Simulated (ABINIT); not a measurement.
# How the form of the self-energy moves the gap of CsCu2I3 (Cmcm), part 2 of 2

Wanted: the gap of CsCu2I3 (Cmcm) under several approximations, with cost.

ABINIT 10.8.3; LDA and many-body steps on it, plane waves. Known limits of the many-body steps: not at the basis limit; d shell near the gap, gap tends to lie low; no spin-orbit coupling; coarse k mesh.

So far. Step 4 (G0W0, Godby-Needs plasmon pole): The gap on the mesh goes from 1.75 eV to 3.39 eV, a correction of +1.64 eV. Step 5 (G0W0, Engel-Farid plasmon pole): Against G0W0 in ABINIT (2×2×2 mesh, 163 bands, screening to 98 eV, Godby-Needs plasmon pole), the gap moves by −0.094 eV.

## 6. G0W0, von der Linden-Horsch plasmon pole

Level of this step: G0W0 on LDA, plane waves, norm-conserving pseudopotentials (ABINIT).

The input, run.abi:

```
acell 3*1.0 Angstrom
rprim 
  5.273950000000 -6.586250000000 0.000000000000
  5.273950000000 6.586250000000 0.000000000000
  0.000000000000 0.000000000000 6.097180000000
ntypat 3
znucl 55 29 53
natom 12
typat 1 1 2 2 2 2 3 3 3 3 3 3
xred 
  0.327800000000 0.672200000000 0.250000000000
  0.672200000000 0.327800000000 0.750000000000
  0.851000000000 0.851000000000 0.000000000000
  0.149000000000 0.149000000000 0.500000000000
  0.149000000000 0.149000000000 0.000000000000
  0.851000000000 0.851000000000 0.500000000000
  0.879600000000 0.120400000000 0.250000000000
  0.120400000000 0.879600000000 0.750000000000
  0.836000000000 0.598000000000 0.250000000000
  0.164000000000 0.402000000000 0.750000000000
  0.598000000000 0.836000000000 0.750000000000
  0.402000000000 0.164000000000 0.250000000000
pp_dirpath "pseudos"
pseudos "Cs.upf, Cu.upf, I.upf"
ecut 38
ngkpt 2 2 2
nshiftk 1
shiftk 0 0 0
kptopt 1
chksymbreak 0
istwfk *1
occopt 1
irdwfk 1
optdriver 4
nband 163
gwcalctyp 0
ecutsigx 38
symsigma 1
nkptgw 1
kptgw 
  0.0000000000 0.0000000000 0.0000000000
bdgw 
  67 70
ecuteps 3.6
irdscr 1
ppmodel 3
indata_prefix "in"
outdata_prefix "out"
tmpdata_prefix "tmp"
```

Started as:

```bash
> OMP_NUM_THREADS=1 mpirun -n 4 abinit run.abi > log
```

Numbers of over 12 decimals in the logs are rounded to 6 here.

The log of the run:

```text
.Version 10.8.3 of ABINIT. v10.8.2 released Aug 2026.

 Symmetries : space group Cm c m (# 63); Bravais oC (1-face-center ortho.)
[... echo of the input left out ...]
== DATASET  1 ==================================================================
-   mpi_nproc: 4, omp_nthreads: 1 (-1 if OMP is not activated)

--- !DatasetInfo
iteration_state: {dtset: 1, }
dimensions: {natom: 12, nkpt: 6, mband: 163, nsppol: 1, nspinor: 1, nspden: 1, mpw: 32052, }
cutoff_energies: {ecut:  38.0, pawecutdg:  -1.0, }
[...]
68   2.788 -22.685 -27.770   4.961   0.856  -0.168 -22.791  -0.106   2.682
       69   4.536  -8.974  -4.707  -2.689   0.898  -0.113  -7.557   1.417   5.953
       70   5.669 -10.077  -6.407  -2.289   0.896  -0.116  -8.841   1.236   6.904

== END DATASET(S) ==============================================================
================================================================================

 -outvars: echo values of variables after computation  --------
           etotal      0.0000000000E+00
            nband         163
             nkpt           6
          spgroup          63
 [... the other variables as echoed above ...]

 Calculation completed.
```

The job ended after 64 s (4 MPI ranks of Arm Neoverse V1, shared host; peak memory 5.3 GiB).

Numbers from this step:

```yaml
g0w0_gap_on_the_points_computed: 3.271 eV
starting_gap_on_the_mesh: 1.748 eV
k_of_the_valence_top: 0, 0, 0
k_of_the_conduction_bottom: 0, 0, 0
least_direct_g0w0_gap_on_the_computed_points: 3.271 eV
```

Against G0W0 in ABINIT (2×2×2 mesh, 163 bands, screening to 98 eV, Godby-Needs plasmon pole), the gap moves by −0.119 eV.

## 7. One-shot Hartree-Fock

This step: one-shot Hartree-Fock on LDA, plane waves, norm-conserving pseudopotentials.

run.abi, as its differences from that of step 6:

```diff
@@ -34,4 +34,4 @@
 optdriver 4
-nband 163
-gwcalctyp 0
+nband 72
+gwcalctyp 5
 ecutsigx 38
@@ -43,5 +43,4 @@
   67 70
-ecuteps 3.6
-irdscr 1
-ppmodel 3
+ixc_sigma 40
+fftgw 31
 indata_prefix "in"
```

The log of the run:

```text
.Version 10.8.3 of ABINIT. v10.8.2 released Aug 2026.

 Symmetries : space group Cm c m (# 63); Bravais oC (1-face-center ortho.)
[... echo of the input left out ...]
== DATASET  1 ==================================================================
-   mpi_nproc: 4, omp_nthreads: 1 (-1 if OMP is not activated)

--- !DatasetInfo
iteration_state: {dtset: 1, }
dimensions: {natom: 12, nkpt: 6, mband: 72, nsppol: 1, nspinor: 1, nspden: 1, mpw: 32052, }
cutoff_energies: {ecut:  38.0, pawecutdg:  -1.0, }
[...]
68   2.788 -22.685 -27.770   0.000   1.000   0.000 -27.770  -5.084  -2.296
       69   4.536  -8.974  -4.707   0.000   1.000   0.000  -4.707   4.267   8.803
       70   5.669 -10.077  -6.407   0.000   1.000   0.000  -6.407   3.669   9.338

== END DATASET(S) ==============================================================
================================================================================

 -outvars: echo values of variables after computation  --------
           etotal      0.0000000000E+00
            nband          72
             nkpt           6
          spgroup          63
 [... the other variables as echoed above ...]

 Calculation completed.
```

Run time: 14 s. Hardware: 4 MPI ranks; peak memory 4.3 GiB; 56 s of CPU time.

Numbers from this step:

| Item | Value |
| --- | --- |
| quasiparticle gap on the points computed | 11.10 eV |
| starting gap on the mesh | 1.748 eV |
| k of the valence top | 0, 0, 0 |
| k of the conduction bottom | 0, 0, 0 |
| least direct quasiparticle gap on the computed points | 11.10 eV |

Against G0W0 in ABINIT (2×2×2 mesh, 163 bands, screening to 98 eV, Godby-Needs plasmon pole), the gap moves by +7.709 eV.

## 8. The runs together

Times are wall times on 4 MPI ranks of Arm Neoverse V1, shared host, good to a factor of about two. A run's time includes the screening step that it read.

```tsv
run	mesh	bands	screening cutoff (eV)	DFT gap (eV)	gap on the mesh (eV)	direct (eV)	ε∞ used	time
G0W0, Godby-Needs plasmon pole	2×2×2	163	98	1.748	3.390	3.390	4.80	17 min
G0W0, Engel-Farid plasmon pole	2×2×2	163	98	1.748	3.296	3.296	4.80	17 min
G0W0, von der Linden-Horsch plasmon pole	2×2×2	163	98	1.748	3.271	3.271	4.80	17 min
one-shot Hartree-Fock	2×2×2	-	-	1.748	11.099	11.099	-	14 s
```

## 9. Outcome

```yaml
g0w0_godby_needs_plasmon_pole: 3.390 eV
g0w0_engel_farid_plasmon_pole: 3.296 eV
g0w0_von_der_linden_horsch_plasmon_pole: 3.271 eV
one_shot_hartree_fock: 11.099 eV
known_limits: not at the basis limit; d shell near the gap, gap tends to lie low; no spin-orbit coupling; coarse k mesh
```

**Reading.** G0W0, Engel-Farid plasmon pole: −0.094 eV against G0W0, Godby-Needs plasmon pole. G0W0, von der Linden-Horsch plasmon pole: −0.119 eV against G0W0, Godby-Needs plasmon pole. One-shot Hartree-Fock: +7.709 eV against G0W0, Godby-Needs plasmon pole. Bare exchange alone opens the gap to 11.10 eV; against G0W0, correlation takes back 7.71 eV. Bands and cutoff are finite, so the gap is not at the basis limit. The miss can reach some tenths of an eV and take either sign; the mesh is an error of its own. In the G0W0 runs levels were corrected at 1 k point alone, so a gap called «on the mesh» is the least over those, and an edge elsewhere would be missed. The 2×2×2 mesh is coarse for this cell, which bears on the long-range parts of exchange and screening. A d shell, filled or nearly so, lies near the gap. One-shot GW converges very slowly in bands there, not always from below, and on a semilocal start the gap tends to come out low; starts rich in exact exchange can overshoot instead. The many-body steps are scalar-relativistic: spin-orbit coupling is not in them.

[Paths, hosts, dates, memory and timing lines, banners, echoed tables and standing remarks are left out of the program output.]

[Logs are printed without paths, hosts, clocks, repeated set-up lines and the standing remarks that a program may print on its own settings, such as how far it seeks lower states.]

[Runs of the session that timed out or met a known fault of the program may be left out.]

[Hosts, paths, dates, database ids (printed as entryN), source tags and the programs' standing remarks are cut or masked in the printed files.]

[G0W0 gaps are taken among the corrected bands and points alone; a level outside them can change the order at an edge.]

[Where the unnamed code stands beside ABINIT at settings called matched, ABINIT's density can come from a denser mesh and the files from another edition; pairs whose starting gaps differed by over 0.03 eV were left out, so agreement reads better than it is.]
